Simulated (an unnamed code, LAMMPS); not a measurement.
# Gaps and forces of glassy 73GeO2-27Al2O3 (mol %) (117 atoms) up the ladder of functionals

Aim: see how levels and forces of glassy 73GeO2-27Al2O3 (mol %) (117 atoms) change from semilocal to hybrid functionals, and at what cost.

Calculated with the unnamed code; Kohn-Sham DFT, PBE, PAW (set soft_2), plane waves.

**1. The structure**

The cell holds 117 atoms: 24 Ge, 18 Al and 75 O. Cell: a = 11.752 Å, b = 11.752 Å, c = 11.752 Å, α = 90.0°, β = 90.0°, γ = 90.0°. 117 atoms (24 Ge, 18 Al, 75 O) placed at random at 3.46 g/cm³, melted at 4000 K for 10 ps at fixed volume with the Morse and Coulomb pair potential with partial charges (Pedone, Malavasi, Menziani, Cormack and Segre, J. Phys. Chem. B 110, 11780 (2006)). Quenched from 4000 K to 300 K at 10 K/ps and fixed volume, held 10 ps at zero pressure.

Limits known from the start: The quench rate of 10 K/ps is many orders above laboratory rates, so the cell is likely richer in defects and strain than a real sample. The starting topology of bonds comes from the classical model, and needn't be the one that DFT or experiment would give. Only the Γ point is sampled, in a cell whose shortest periodic width is 12 Å.

**2. Making the structure**

A classical potential supplies the starting structure, since it reaches far longer times than DFT.

This step: classical MD, Morse and Coulomb pair potential with partial charges (Pedone, Malavasi, Menziani, Cormack and Segre, J. Phys. Chem. B 110, 11780 (2006)) (LAMMPS 22 Jul 2025 - Update 4).

Contents of in.lmp:

```
# melt-quench of Ge24Al18O75
units metal
atom_style charge
boundary p p p
region box block 0 11.8026 0 11.8026 0 11.8026
create_box 3 box
mass 1 72.6300   # Ge
mass 2 26.9815   # Al
mass 3 15.9990   # O
create_atoms 1 random 24 562611 NULL overlap 1.5 maxtry 2000
create_atoms 2 random 18 562618 NULL overlap 1.5 maxtry 2000
create_atoms 3 random 75 562625 NULL overlap 1.5 maxtry 2000
pair_style hybrid/overlay pedone 5.5 coul/long 8.0
pair_coeff * * coul/long
pair_coeff 1 3 pedone 0.158118 2.294230 2.261313 5   # Ge-O
pair_coeff 2 3 pedone 0.361581 1.900442 2.164818 0.9   # Al-O
pair_coeff 3 3 pedone 0.042395 1.379316 3.618701 22   # O-O
set type 1 charge 2.4
set type 2 charge 1.8
set type 3 charge -1.2
kspace_style pppm 1.0e-4
neigh_modify delay 0 every 1 check yes
thermo_style custom step time temp pe press density
thermo_modify norm yes
timestep 0.002
thermo 100
min_style cg
minimize 1e-4 1e-4 200 2000
reset_timestep 0
velocity all create 4000 562612 mom yes dist gaussian
fix lim all nve/limit 0.05
fix lan all langevin 4000 4000 0.2 562613 zero yes
thermo 500
run 1000 post no
# [... 7 lines left out ...]
fix md all nvt temp 4000 300 0.2
run 185000 post no
unfix md
thermo 1666
fix md all npt temp 300 300 0.2 iso 0 0 2
run 5000 post no
unfix md
write_dump all custom glass.dump id type xs ys zs modify sort id
```

Launch:

```sh
> lmp -in in.lmp -log none -nocite
```

Numbers of over 12 decimals in the logs are rounded to 6 here.

The log of the run:

```text
LAMMPS (22 Jul 2025 - Update 4)
Created orthogonal box = (0 0 0) to (11.8026 11.8026 11.8026)
Created 24 atoms
Created 18 atoms
Created 75 atoms
PPPM initialization ...
  G vector (1/distance) = 0.37501971
  grid = 12 12 12
  estimated relative force accuracy = 8.5505304e-05
   Step          Time           Temp          PotEng         Press         Density
         0   0              0              0.30920782     665432.73      3.4629562
        93   0.186          0             -15.155533     -18219.439      3.4629562
Minimization stats:
  Stopping criterion = energy tolerance
[... 17 lines left out ...]
[... 1 line left out ...]
   Step          Time           Temp          PotEng         Press         Density
[... 12 lines left out ...]
   Step          Time           Temp          PotEng         Press         Density
[... 1 line left out ...]
    191590   383.18         299.50992     -15.323719      5502.4348      3.5060342
    193256   386.512        321.16178     -15.324322      5937.1322      3.5381136
    194922   389.844        299.305       -15.325441     -5709.2481      3.5041116
    196000   392            276.95592     -15.324149      1107.3738      3.5076518
```

**3. Plane-wave single point**

The first run fixes the reference, at a cutoff of 420 eV.

Contents of input.yaml:

```yaml
crystal:
  lattice:
    - [11.75225, 0.0, 0.0]
    - [0.0, 11.75225, 0.0]
    - [0.0, 0.0, 11.75225]
  atoms:
    - { symbol: Ge, position: [0.36902, 0.35407, 0.51785] }
    - { symbol: Ge, position: [0.06504, 0.27237, 0.34527] }
    - { symbol: Ge, position: [0.30016, 0.91776, 0.75755] }
    - { symbol: Ge, position: [0.32589, 0.20748, 0.75913] }
    - { symbol: Ge, position: [0.54467, 0.6708, 0.7107] }
    - { symbol: Ge, position: [0.26086, 0.79986, 0.51054] }
    - { symbol: Ge, position: [0.65656, 0.92307, 0.71979] }
    - { symbol: Ge, position: [0.90302, 0.16325, 0.13207] }
    - { symbol: Ge, position: [0.62281, 0.49663, 0.50228] }
    - { symbol: Ge, position: [0.94775, 0.90395, 0.16216] }
    - { symbol: Ge, position: [0.64847, 0.1763, 0.2738] }
    - { symbol: Ge, position: [0.44441, 0.53794, 0.10721] }
    - { symbol: Ge, position: [0.26492, 0.57655, 0.65421] }
    - { symbol: Ge, position: [0.651, 0.71986, 0.3436] }
    - { symbol: Ge, position: [0.21685, 0.56277, 0.93746] }
    - { symbol: Ge, position: [0.95484, 0.1184, 0.63379] }
    - { symbol: Ge, position: [0.70782, 0.78093, 0.06745] }
    - { symbol: Ge, position: [0.94181, 0.52555, 0.70026] }
    - { symbol: Ge, position: [0.92018, 0.663, 0.4461] }
    - { symbol: Ge, position: [0.5974, 0.28895, 0.77799] }
    - { symbol: Ge, position: [0.87829, 0.95548, 0.85619] }
    - { symbol: Ge, position: [0.64424, 0.52057, 0.91579] }
    - { symbol: Ge, position: [0.69701, 0.14947, 0.55832] }
    - { symbol: Ge, position: [0.02388, 0.92907, 0.42965] }
    - { symbol: Al, position: [0.46712, 0.09576, 0.12007] }
    - { symbol: Al, position: [0.1027, 0.33672, 0.72248] }
    - { symbol: Al, position: [0.49896, 0.9618, 0.33326] }
    - { symbol: Al, position: [0.37691, 0.74524, 0.26202] }
    - { symbol: Al, position: [0.85449, 0.32344, 0.88394] }
    - { symbol: Al, position: [0.49853, 0.94425, 0.93797] }
    - { symbol: Al, position: [0.67734, 0.10355, 0.93546] }
    - { symbol: Al, position: [0.02963, 0.51532, 0.2234] }
    - { symbol: Al, position: [0.2466, 0.05385, 0.35008] }
    - { symbol: Al, position: [0.41238, 0.2983, 0.24858] }
    - { symbol: Al, position: [0.11831, 0.3119, 0.94662] }
    - { symbol: Al, position: [0.21986, 0.43556, 0.16427] }
    - { symbol: Al, position: [0.11154, 0.83248, 0.91751] }
    - { symbol: Al, position: [0.88408, 0.57585, 0.97944] }
    - { symbol: Al, position: [0.86471, 0.35666, 0.54125] }
    - { symbol: Al, position: [0.14111, 0.71003, 0.12888] }
    - { symbol: Al, position: [0.14201, 0.06591, 0.08007] }
    - { symbol: Al, position: [0.30318, 0.91693, 0.12365] }
    - { symbol: O, position: [0.80815, 0.03996, 0.94882] }
    - { symbol: O, position: [0.16962, 0.4352, 0.00898] }
    - { symbol: O, position: [0.39115, 0.99614, 0.03451] }
    - { symbol: O, position: [0.4584, 0.24187, 0.82265] }
    - { symbol: O, position: [0.84027, 0.19177, 0.5736] }
    - { symbol: O, position: [0.21486, 0.02206, 0.20893] }
    - { symbol: O, position: [0.26186, 0.78502, 0.15797] }
    - { symbol: O, position: [0.15725, 0.16624, 0.38287] }
    - { symbol: O, position: [0.14711, 0.6917, 0.97173] }
    - { symbol: O, position: [0.59781, 0.64279, 0.84176] }
    - { symbol: O, position: [0.56374, 0.29135, 0.25209] }
    - { symbol: O, position: [0.93522, 0.05327, 0.7635] }
    - { symbol: O, position: [0.30001, 0.06743, 0.76671] }
    - { symbol: O, position: [0.11704, 0.38652, 0.25308] }
    - { symbol: O, position: [0.5831, 0.85706, 0.37889] }
    - { symbol: O, position: [0.9901, 0.79107, 0.45324] }
    - { symbol: O, position: [0.56991, 0.50624, 0.04309] }
    - { symbol: O, position: [0.69229, 0.02316, 0.62348] }
    - { symbol: O, position: [0.98902, 0.03747, 0.10674] }
    - { symbol: O, position: [0.38284, 0.03212, 0.38811] }
    - { symbol: O, position: [0.41167, 0.87382, 0.84217] }
    - { symbol: O, position: [0.00565, 0.34013, 0.84978] }
    - { symbol: O, position: [0.96148, 0.53357, 0.09418] }
    - { symbol: O, position: [0.13344, 0.19361, 0.01411] }
    - { symbol: O, position: [0.5716, 0.1126, 0.02677] }
    - { symbol: O, position: [0.97922, 0.87516, 0.92098] }
    - { symbol: O, position: [0.71435, 0.23881, 0.85576] }
    - { symbol: O, position: [0.37088, 0.19143, 0.16194] }
    - { symbol: O, position: [0.17908, 0.85471, 0.79774] }
    - { symbol: O, position: [0.89068, 0.2534, 0.02301] }
    - { symbol: O, position: [0.96067, 0.95552, 0.30031] }
    - { symbol: O, position: [0.97338, 0.22322, 0.24401] }
    - { symbol: O, position: [0.05949, 0.22412, 0.65362] }
    - { symbol: O, position: [0.03276, 0.78665, 0.15584] }
    - { symbol: O, position: [0.35269, 0.31288, 0.37872] }
    - { symbol: O, position: [0.93042, 0.58719, 0.8316] }
    [... 33 atom lines left out ...]
    - { symbol: O, position: [0.74976, 0.42796, 0.498] }
    - { symbol: O, position: [0.42533, 0.62094, 0.22239] }
    - { symbol: O, position: [0.5796, 0.80682, 0.67989] }
    - { symbol: O, position: [0.34506, 0.57382, 0.00375] }
    - { symbol: O, position: [0.36432, 0.41925, 0.16639] }
    - { symbol: O, position: [0.07143, 0.46981, 0.67099] }
kpoints:
  mp_grid: { grid: [1, 1, 1] }
hamiltonian:
  xc: pbe
scf:
  occupations: { method: fixed }
output:
  forces: true
  stress: true
  populations: true
  dos:
    method: { smearing: { sigma: 0.08 } }
    de: 0.1
    projected: { site_lists: { Al: [Al], Ge: [Ge], O: [O] } }
  eigenvalues: true
  write_density: true
  write_potential: true
  volumetric_format: npy
```

Launch:

```sh
> dft run input.yaml --threads 4 --pin off --max-ram 8192MiB --backend cpu --events-out ev --progress --plain --runs-dir out
```

The log of the run:

```text
Engine: dft, aarch64-unknown-linux-gnu
Pseudopotentials: kind: paw
Pseudopotential: Ge, paw, valence charge 14, recommended cutoff 420 eV (normal), Ge.paw
Pseudopotential: Al, paw, valence charge 3, recommended cutoff 420 eV (normal), Al.paw
Pseudopotential: O, paw, valence charge 6, recommended cutoff 420 eV (normal), O.paw
[... 5 lines on functional and potentials left out ...]
Crystal: 117 atoms, lattice volume = 1623.166 Å³
Basis set: ecut = 420 eV, 31559 PW (Γ), exchange–correlation on 160×160×160 points (8 copies of the dense FFT grid, shifted against one another)
Bands: 537, of which v1, the nominal top of the filled ones, is band 420 counted from 1 (419 counted from 0)
Symmetry: 1 space group operations
Space group: P1 (ITA 1), of the structure as read, at distance tolerance 1.2e-4 Å
k-points: 1
[... 7 lines on functional and potentials left out ...]
Initial density: superposition of atomic densities (neutral atoms: chi_scale 0, normalization atom), corrected by the library's trained network
Initial wavefunctions: pseudopotential atomic-orbital guess
Functional: x = pbe(κ = 0.804, μ = 0.219515), c = pbe(β = 0.066725)
SCF iter   1: F=—  HF=-155348.040219 eV  |F-HF|=—  |Δ(HF+E_count)|=         —  Δρ=2.51e-3  dr2=1.27e-1  ethr=1.77e-3  ⟨swp⟩=5.0  Hψ=1814  notcnv=0  defer=115
preconditioner: auto → Resta (q_TF=auto, 2.445 Å⁻¹)  ε∞=2.8  [insulator: Δε(μ)=2.360 eV  Ē_g=19.846 eV  n_scr=388 (ndim 8)  ℏωp=26.7 eV  f_vac=0.192  ε∞_Penn≈2.8]
SCF iter   2: F=—  HF=-155348.045386 eV  |F-HF|=—  |Δ(HF+E_count)|=   5.17e-3  Δρ=1.34e-3  dr2=2.59e-2  ethr=1.51e-5  ⟨swp⟩=2.0  Hψ=920  notcnv=0  defer=115
SCF iter   3: F=—  HF=-155348.049397 eV  |F-HF|=—  |Δ(HF+E_count)|=   4.01e-3  Δρ=5.69e-4  dr2=6.54e-3  ethr=3.08e-6  ⟨swp⟩=3.0  Hψ=688  notcnv=0  defer=115
SCF iter   4: F=—  HF=-155348.049690 eV  |F-HF|=—  |Δ(HF+E_count)|=   2.92e-4  Δρ=1.64e-4  dr2=4.72e-4  ethr=7.78e-7  ⟨swp⟩=2.0  Hψ=659  notcnv=0  defer=115
SCF iter   5: F=—  HF=-155348.049854 eV  |F-HF|=—  |Δ(HF+E_count)|=   1.65e-4  Δρ=1.10e-4  dr2=1.62e-4  ethr=5.62e-8  ⟨swp⟩=2.0  Hψ=822  notcnv=0  defer=113
SCF iter   6: F=—  HF=-155348.049818 eV  |F-HF|=—  |Δ(HF+E_count)|=   3.68e-5  Δρ=2.51e-5  dr2=1.03e-5  ethr=1.93e-8  ⟨swp⟩=2.0  Hψ=721  notcnv=0  defer=112
SCF iter   7: F=—  HF=-155348.050163 eV  |F-HF|=—  |Δ(HF+E_count)|=   3.45e-4  Δρ=1.17e-5  dr2=1.99e-6  ethr=1.23e-9  ⟨swp⟩=2.0  Hψ=957  notcnv=0  defer=112
SCF iter   8: F=—  HF=-155348.050163 eV  |F-HF|=—  |Δ(HF+E_count)|=   7.56e-7  Δρ=5.48e-6  dr2=4.23e-7  ethr=2.37e-10  ⟨swp⟩=2.0  Hψ=845  notcnv=0  defer=112
SCF iter   9: F=-155348.050163 eV  HF=-155348.050163 eV  |F-HF|=2.74e-9  |Δ(HF+E_count)|=   1.35e-7  Δρ=1.63e-6  dr2=4.29e-8  ethr=1.19e-11  ⟨swp⟩=19.0  Hψ=4390  notcnv=0
SCF 1 converged in 9 iterations: F = -155348.050163 eV  dr2 = 4.29e-8
  greatest PAW one-centre occupation: 0.999 electrons in one spin orbital (limit 2), on the Ge atom at site 9 (counted from 0), in its partial waves of l = 2
WARN: The input density's exchange-correlation potential varies sharply where the density is thin. Do not read a vacuum level from v_tot or v_xc, or from such a field of the output density. On a cell that repeats whose density bears no net charge and no dipole along the vacuum's axis use v_es (v_loc + v_h of the components); [...]
SCF converged after 9 iterations
Free energy (F): -155348.050163 eV
Harris-Foulkes:  -155348.050163 eV  (|F-HF|=2.74e-9)
Internal energy: -155348.050163 eV  (E = F + TS)
E sigma→0 (E₀):  -155348.050163 eV
Fermi energy:    4.008438 eV
--- Per-component energies (eV) ---
  E_band       = -6781.607377
  E_kinetic    = 16433.033747
  E_local      = -113943.375143  (includes V_loc(G=0)·N_el)
  E_nonlocal   = 14047.358212
  E_hartree    = 48200.418305
  E_xc         = -8051.828502
  E_vxc        = -9125.352832  (∫ρ·V_xc dr)
  E_paw        = -68974.504291  (= ΣΔE_a)
  E_vpaw       = -10594.303081  (= ΣTr[D̂ρ^β])
  E_aug_tail   = 0.197935  (compensation charges beyond the density's cutoff)
  E_ewald      = -43059.350426
  E_smearing   = -0.000000  (= −TS)
  E_closure    = -0.000000  (closes the sum)
  Σ components = -155348.050163   (vs F -155348.050163, Δ=0.00e0)
--- Forces (eV/Å), atoms counted from 1 ---
  atom   1  Ge     2.19177810    -1.87496443    -0.65751355
  atom   2  Ge    -0.64627845    -0.27832872     1.09844161
  atom   3  Ge     1.45609286     0.37983781     0.31518542
  atom   4  Ge     2.27225038     0.50161007    -0.23919250
  atom   5  Ge    -1.85643164    -1.88133082    -1.19439919
  atom   6  Ge    -0.32650323     0.36554632    -0.48386824
  atom   7  Ge    -1.92931795    -0.26878539     1.34781769
  atom   8  Ge    -1.52066680     0.40510347     0.70924620
  atom   9  Ge    -0.70585273     0.73778574     0.85225481
  atom  10  Ge    -0.26251807    -1.67953733     0.55423651
  atom  11  Ge    -1.42358249     0.65812369     0.17019132
  atom  12  Ge    -0.32088730     0.22072819    -0.14083672
  atom  13  Ge     3.06392032    -1.14983377     1.55787372
  atom  14  Ge     0.36633728     2.84998035    -0.65593127
[...]
atom 116  O      0.53262003    -0.69877770     0.13167044
  atom 117  O      2.87093648     0.14665970    -1.10655952
  max |Σ_I F_I| component: 1.71e-4 eV/Å
--- Stress (GPa, compression-positive) ---
        9.187013       0.478912      -0.092948
        0.478909       9.412734       0.167687
       -0.092948       0.167682       8.016835
  P = ⅓ Tr σ = 8.8722 GPa (88.722 kbar)
--- Band table (eV) ---
  k-point 0: bands = ["-21.5033", "-21.4531", "-21.3745", "-21.2394", [... 521 levels ...], "13.8760", "13.8862", "13.9637", "13.9789", "13.9977", "14.0414", "14.0819", "14.1332", "14.1907", "14.2165", "14.2678", "14.2868"]
--- Löwdin populations: 117 sites ---
  site symbol       q [e]
     0     Ge     12.3418
     1     Ge     12.3743
     2     Ge     12.3551
[...]
116      O      6.8156
  spilling = 0.005947 (of n_electrons = 840.000000)
```

The job ended after 41 s (4 threads of Arm Neoverse V2, shared host; peak memory 2.4 GiB).

Reading the cycles: dr2 is the Hartree energy of the density residual (eV), the measure of convergence; HF is the Harris–Foulkes estimate of the energy, which meets the free energy F at convergence.

The program notes that the exchange-correlation potential is rough where the density is thin.

Numbers from this run:

| Property | Result |
| --- | --- |
| free energy | -155348.0502 eV |
| free energy per atom | -1327.7611 eV/atom |
| SCF cycles | 9 |
| pressure | 8.872 GPa |
| r.m.s. force component | 1.126 eV/Å |
| longest force | 4.334 eV/Å |
| Fermi energy | 4.008 eV |
| gap (highest filled to lowest empty level) | 2.21 eV |
| spilling of the projection | 0.005947 |

The r.m.s. force component of 1.1 eV/Å and the pressure of 8.9 GPa set the scale for the differences below.

(Part 1 of 3 ends here.)

[Logs are printed without paths, hosts, clocks, repeated set-up lines and the standing remarks that a program may print on its own settings, such as how far it seeks lower states.]

[Hosts, paths, dates, database ids (printed as entryN), source tags and the programs' standing remarks are cut or masked in the printed files.]
